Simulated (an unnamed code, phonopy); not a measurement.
# K: zero-point energy against volume, fitted and tested on a withheld row

The database entry behind the starting cell lists a temperature near 5 K, so it need not match the best structure at ambient conditions.

System: K, 1 K in the cell, space group Im-3m. From the study “K (Im-3m): a volume series of phonon spectra”.

Method: DFT PBEsol, scalar-relativistic, plane waves, PAW (unnamed code). Settings shared by all rows: cutoff 420 eV.

The table, with one value held back:

```
volume (Å³/atom)  zero-point energy (meV/atom)
          68.781                        9.9453
          69.845                        9.7595
          70.909                             ?
          71.972                        9.3979
          73.036                        9.2218
          74.454                        8.9916
```

Q: Fit the rows given and predict the zero-point energy at volume = 70.909 Å³/atom.

**Law.** The zero-point energy is half the sum of ħω, so with a mean Grüneisen parameter its logarithm is a straight line in u = ln(V/71.972). In symbols, ln E_zp = c0 + c1 u, with zero-point energy in meV/atom.

**Fit.** Least squares on 5 rows: the means are -0.005354 for u and 2.24674 for ln E_zp; the sums about the means are Sxx = 0.00417807 and Sxy = -0.00530664. So c1 = Sxy/Sxx = -1.27012 and c0 = 2.24674 − c1 × (-0.005354) = 2.23994.

```
volume (Å³/atom)          u  ln E_zp  computed      fit  computed − fit
          68.781   -0.04535   2.2971    9.9453  9.94968        -0.00438
          69.845  -0.029999   2.2782    9.7595  9.75756         0.00194
          71.972          0   2.2405    9.3979  9.39277         0.00513
          73.036   0.014675   2.2216    9.2218  9.21932         0.00248
          74.454   0.033904   2.1963    8.9916  8.99688        -0.00528
```

The slope gives a mean γ = −c1 = 1.27, weighted by frequency.

**Prediction.** At volume = 70.909 Å³/atom, u = -0.01488, the fit gives ln E_zp = 2.2588, so the law predicts 9.57197 meV/atom. The computed value is 9.5771 meV/atom, 0.00513 above the prediction (0.1 % of it). The row lies between fitted rows, so this is an interpolation.

Measured cost of this study's runs, whether or not they are used above (unnamed code, PBEsol, K, 1 atom, cutoff 420 eV), all on 4 threads of Arm Neoverse V1, shared host:

| run | k-mesh | q-mesh | runs | wall time |
| --- | --- | --- | --- | --- |
| SCF | 6×6×6 | – | 1 | 0.37 s |
| cell relaxation | 12×12×12 | – | 2 | 1.7 to 3 s each |
| DFPT phonons | 12×12×12 | 4×4×4 | 6 | 78 to 90 s each |
| SCF | 12×12×12 | – | 5 | 0.74 to 0.96 s each |

[Logs are printed without paths, hosts, clocks, repeated set-up lines and the standing remarks that a program may print on its own settings, such as how far it seeks lower states.]

[Hosts, paths, dates, database ids (printed as entryN), source tags and the programs' standing remarks are cut or masked in the printed files.]

[A step with changed settings may run another functional than the one named; its input shows which.]
